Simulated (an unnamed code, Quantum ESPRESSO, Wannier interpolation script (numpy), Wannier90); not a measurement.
# FeNi: intrinsic Hall effects, part 2 of 3

How large a transverse current does the Berry curvature of FeNi drive, and how does it follow the filling?

Quantum ESPRESSO and Wannier90; PBE, plane waves, spinors with spin–orbit coupling; Wannier interpolation.

So far. Step 2 (SCF on spinors): The run ends ferromagnetic, in the typed pattern.

## (7) Check of the interpolation

Level of this step: PBE plane-wave DFT on spinors with spin-orbit coupling, PseudoDojo norm-conserving fully relativistic potentials; Wannier interpolation (Wannier90).

Before any sum the model is held against the path.

Input file w.win:

```
(the same file with)
geninterp = true
```

The run is started by

```console
OMP_NUM_THREADS=1 postw90.x w > geninterp.out
```

Output:

```text
[excerpt: banners, tables of k-points and intermediate centres left out]
                                    SYSTEM
                                    ------
                              Lattice Vectors (Ang)
                    a_1     2.533000   0.000000   0.000000
                    a_2     0.000000   2.533000   0.000000
                    a_3     0.000000   0.000000   3.582000
                   Unit Cell Volume:      22.98243  (Ang^3)
                        Reciprocal-Space Vectors (Ang^-1)
                    b_1     2.480531   0.000000   0.000000
                    b_2     0.000000   2.480531   0.000000
                    b_3     0.000000   0.000000   1.754100
 *----------------------------------------------------------------------------*
 |   Site       Fractional Coordinate          Cartesian Coordinate (Ang)     |
 +----------------------------------------------------------------------------+
 | fe   1   0.00000   0.00000   0.00000   |    0.00000   0.00000   0.00000    |
 | ni   1   0.50000   0.50000   0.50000   |    1.26650   1.26650   1.79100    |
 *----------------------------------------------------------------------------*
 *-------------------------------- POSTW90 -----------------------------------*
 |  Number of Wannier Functions               :                36             |
 |  Number of electrons per state             :                 1             |
 |  Scissor shift applied to conduction bands :             0.000             |
 |  Number of valence bands                   :       not defined             |
 |  Fermi energy (eV)                         :             0.000             |
 |  Output verbosity (1=low, 5=high)          :                 1             |
 |  Timing Level (1=low, 5=high)              :                 1             |
[... cut ...]
 *----------------------------------------------------------------------------*
 *----------------------------------------------------------------------------*
 *------------------------Generic Band Interpolation--------------------------*
 |  Compute Properties at given k-points      :                 T             |
 |  Calculate band gradients                  :                 F             |
 |  Write data into a single file             :                 T             |
 *----------------------------------------------------------------------------*
 *---------------------------------- K-MESH ----------------------------------*
 +----------------------------------------------------------------------------+
 |                    Distance to Nearest-Neighbour Shells                    |
 |                    ------------------------------------                    |
 |          Shell             Distance (Ang^-1)          Multiplicity         |
 |          -----             -----------------          ------------         |
 +----------------------------------------------------------------------------+
 | The b-vectors are chosen automatically                                     |
 | The following shells are used:                       1,  2                 |
 +----------------------------------------------------------------------------+
 |                        Shell   # Nearest-Neighbours                        |
 |                        -----   --------------------                        |
 |                          1               2                                 |
 |                          2               4                                 |
 +----------------------------------------------------------------------------+
 | Completeness relation is fully satisfied [Eq. (B1), PRB 56, 12847 (1997)]  |
 +----------------------------------------------------------------------------+
 |                  b_k Vectors (Ang^-1) and Weights (Ang^2)                  |
 |                  ----------------------------------------                  |
 |            No.         b_k(x)      b_k(y)      b_k(z)        w_b           |
 |            ---        --------------------------------     --------        |
 +----------------------------------------------------------------------------+
 |                           b_k Directions (Ang^-1)                          |
 |                           -----------------------                          |
 |            No.           x           y           z                         |
 |            ---        --------------------------------                     |
 +----------------------------------------------------------------------------+
 Reading restart information from file w.chk :
 written on   at 19:28:11 ... done
 *---------------------------------------------------------------------------*
 |                      Generic Band Interpolation routines                  |
 *---------------------------------------------------------------------------*
 |                                All done.                                  |
 *---------------------------------------------------------------------------*
 *===========================================================================*
 *===========================================================================*
 All done: postw90 exiting
```

Wannier model against the run's bands. The electronic bands at the labelled points (eV, zero at the Fermi level; # counts the bands kept):

```csv
point,#15,#16,#17,#18,#19,#20,#21,#22
Γ,-0.73,-0.60,-0.52,-0.33,0.52,1.79,1.86,2.26
halfway,-0.94,-0.83,-0.72,-0.49,-0.44,0.76,1.58,1.64
X,-1.29,-1.07,-0.78,-0.64,0.54,0.94,1.01,1.40
halfway,-0.91,-0.70,0.76,0.79,0.91,1.43,1.51,1.90
M,0.44,0.81,1.55,1.55,1.88,2.49,2.50,2.52
halfway,-1.23,-1.06,-0.56,0.23,0.26,0.95,1.04,1.64
Γ,-0.73,-0.60,-0.52,-0.33,0.52,1.79,1.86,2.26
halfway,-0.99,-0.90,-0.82,-0.34,-0.33,-0.32,0.95,1.42
Z,-1.34,-1.21,-0.99,-0.89,-0.78,-0.29,0.45,1.02
halfway,-0.97,-0.90,-0.81,-0.75,-0.68,-0.56,1.27,1.35
R,-0.69,-0.39,-0.35,-0.22,-0.17,-0.16,0.64,1.62
```

The same for DFT:

```csv
point,#15,#16,#17,#18,#19,#20,#21,#22
Γ,-0.73,-0.60,-0.52,-0.33,0.52,1.79,1.86,2.26
X,-1.28,-1.07,-0.78,-0.64,0.67,1.00,1.12,1.40
M,0.46,0.80,1.55,1.55,1.89,2.36,2.37,2.37
Γ,-0.73,-0.60,-0.52,-0.33,0.52,1.79,1.86,2.26
Z,-1.34,-1.21,-0.99,-0.89,-0.78,-0.29,0.45,1.02
R,-0.69,-0.40,-0.40,-0.33,-0.28,-0.26,0.66,1.62
```

This step gave:

```yaml
miss_along_the_path_near_the_fermi_energy_r_m_s: 0.0188 eV
miss_along_the_path_near_the_fermi_energy_largest: 0.1735 eV
```

## (8) Hall conductivity by postw90

postw90 sums the same curvature point by point at zero temperature, here on a coarse mesh as a check of size and sign.

Input file w.win:

```
(the same file with)
berry = true
berry_task = ahc
berry_kmesh = 25 25 20
berry_curv_adpt_kmesh = 3
berry_curv_adpt_kmesh_thresh = 100
fermi_energy_min = 17.0052
fermi_energy_max = 19.0052
fermi_energy_step = 0.1
```

The run is started by

```console
OMP_NUM_THREADS=1 mpirun -n 4 postw90.x w > ahc.out
```

Output:

```text
[excerpt: banners, tables of k-points and intermediate centres left out]
                                    SYSTEM
                                    ------
                              Lattice Vectors (Ang)
                    a_1     2.533000   0.000000   0.000000
                    a_2     0.000000   2.533000   0.000000
                    a_3     0.000000   0.000000   3.582000
                   Unit Cell Volume:      22.98243  (Ang^3)
                        Reciprocal-Space Vectors (Ang^-1)
                    b_1     2.480531   0.000000   0.000000
                    b_2     0.000000   2.480531   0.000000
                    b_3     0.000000   0.000000   1.754100
 *----------------------------------------------------------------------------*
 |   Site       Fractional Coordinate          Cartesian Coordinate (Ang)     |
 +----------------------------------------------------------------------------+
 | fe   1   0.00000   0.00000   0.00000   |    0.00000   0.00000   0.00000    |
 | ni   1   0.50000   0.50000   0.50000   |    1.26650   1.26650   1.79100    |
 *----------------------------------------------------------------------------*
 *-------------------------------- POSTW90 -----------------------------------*
 |  Number of Wannier Functions               :                36             |
 |  Number of electrons per state             :                 1             |
 |  Scissor shift applied to conduction bands :             0.000             |
 |  Number of valence bands                   :       not defined             |
 |  Fermi energy     :      21 steps from   17.005 to   19.005 eV             |
 |  Output verbosity (1=low, 5=high)          :                 1             |
 |  Timing Level (1=low, 5=high)              :                 1             |
[... cut ...]
 ==========    23.2047    26.5723  -287.2449
 Fermi energy (ev):   18.0052
  Points triggering refinement:    2( 0.02%)
 AHC (S/cm)       x          y          z
 ==========    -9.6178   -15.8436  -146.3208
 Fermi energy (ev):   18.1052
  Points triggering refinement:    9( 0.07%)
 AHC (S/cm)       x          y          z
 ==========     3.3808    17.1165  -172.5779
 Fermi energy (ev):   18.2052
  Points triggering refinement:    6( 0.05%)
 AHC (S/cm)       x          y          z
 ==========   -44.0059   -44.9228  -104.5944
 Fermi energy (ev):   18.3052
  Points triggering refinement:    1( 0.01%)
 AHC (S/cm)       x          y          z
 ==========     7.2646   -11.2781   -30.6399
 Fermi energy (ev):   18.4052
  Points triggering refinement:   17( 0.14%)
 AHC (S/cm)       x          y          z
 ==========     9.5824     2.7661   -43.4657
 Fermi energy (ev):   18.5052
  Points triggering refinement:   14( 0.11%)
 AHC (S/cm)       x          y          z
 ==========     5.3887     2.9789    -3.1402
 Fermi energy (ev):   18.6052
  Points triggering refinement:   13( 0.10%)
 AHC (S/cm)       x          y          z
 ==========    -1.1337    12.8882   277.0469
 Fermi energy (ev):   18.7052
  Points triggering refinement:   53( 0.42%)
 AHC (S/cm)       x          y          z
 ==========   -15.7594    -1.0708   200.7471
 Fermi energy (ev):   18.8052
  Points triggering refinement:   38( 0.30%)
 AHC (S/cm)       x          y          z
 ==========    -2.9135   -17.1962   383.7227
 Fermi energy (ev):   18.9052
  Points triggering refinement:   58( 0.46%)
 AHC (S/cm)       x          y          z
 ==========    22.9078     0.2393   350.6128
 Fermi energy (ev):   19.0052
  Points triggering refinement:   20( 0.16%)
 AHC (S/cm)       x          y          z
 ==========   -28.1700   -13.2339    77.7564
 *===========================================================================*
 *===========================================================================*
 All done: postw90 exiting
```

T = 0 K, mesh [25, 25, 20]. The anomalous Hall conductivity by shift of the Fermi energy, zero at the Fermi energy typed for the model:

```csv
shift of the Fermi energy (eV),yz (S/cm),zx (S/cm),xy (S/cm)
-1.000,21.1,24.8,-2195
-0.900,-14.3,7.9,-2373
-0.800,34,31.4,-2250
-0.700,567,-2.8,-807
-0.600,68.7,-118,-560
-0.500,9,8,-814
-0.400,10.7,-10,-716
-0.300,-5.8,-3.2,-421
-0.200,-19.6,-1.6,-237
-0.100,23.2,26.6,-287
0.000,-9.6,-15.8,-146
0.100,3.4,17.1,-173
0.200,-44,-44.9,-105
0.300,7.3,-11.3,-30.6
0.400,9.6,2.8,-43.5
0.500,5.4,3,-3.1
0.600,-1.1,12.9,277
0.700,-15.8,-1.1,201
0.800,-2.9,-17.2,384
0.900,22.9,0.2,351
1.000,-28.2,-13.2,77.8
```

The scan is centred on the Fermi energy typed for the model. At zero temperature and on this coarse mesh it is a rough check: at zero shift it gives (-10, -16, -146) S/cm, and the dense sum at 300 K, made further on, gives (0, 0, -171) at a Fermi energy moved by +58 meV.

(Part 2 of 3 ends here.)

[Logs and program files are shortened in this print: banners, set-up blocks, solver, clock and traceback lines can be left out without a mark of their own.]

[Logs are printed without paths, hosts, clocks, repeated set-up lines and the standing remarks that a program may print on its own settings, such as how far it seeks lower states.]

[Hosts, paths, dates, database ids (printed as entryN), source tags and the programs' standing remarks are cut or masked in the printed files.]

[Where a cell is said to come from a database of computed structures, the database is the Materials Project.]

[Lattice constants of own cells that a recipe calls measured were typed without a cited source.]

[This study's Quantum ESPRESSO runs used version 7.5.]
